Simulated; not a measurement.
Entries from a set of simulations; values are calculated unless marked as measured.

```xyz
8
Lattice="5.316 0.000 0.000 -2.658 4.604 0.000 0.000 0.000 9.458" Properties=species:S:1:pos:R:3 pbc="T T T" subject="The energy per atom of Na3Sb (P6_3/mmc)" method="plane-wave PAW DFT, PBEsol; relaxation of a reference phase for chemical potentials; PAW set soft_1" program="unnamed code" settings="cutoff 420 eV, 6×6×3 k-mesh, smearing width 0.01 eV, PAW set soft 1" cost="1 run, 5.1 s in all on 8 threads of AMD EPYC 7B13 (Zen 3), shared host (the runs of this entry)" formation_energy_from_na_bcc_and_sb_a7_rhombohedral="-0.431 eV/atom" volume_per_atom_start_and_end="29.02 and 28.93 Å³" cell_vectors_at_the_end_lengths="5.316, 5.316, 9.458 Å"
Na    0.000    3.069    8.677
Na    2.658    1.535    3.948
Na    0.000    0.000    2.365
Na    0.000    0.000    7.094
Na    0.000    3.069    5.510
Na    2.658    1.535    0.781
Sb    2.658    1.535    7.094
Sb    0.000    3.069    2.365
```

[Logs are printed without paths, hosts, clocks, repeated set-up lines and the standing remarks that a program may print on its own settings, such as how far it seeks lower states.]

[Hosts, paths, dates, database ids (printed as entryN), source tags and the programs' standing remarks are cut or masked in the printed files.]
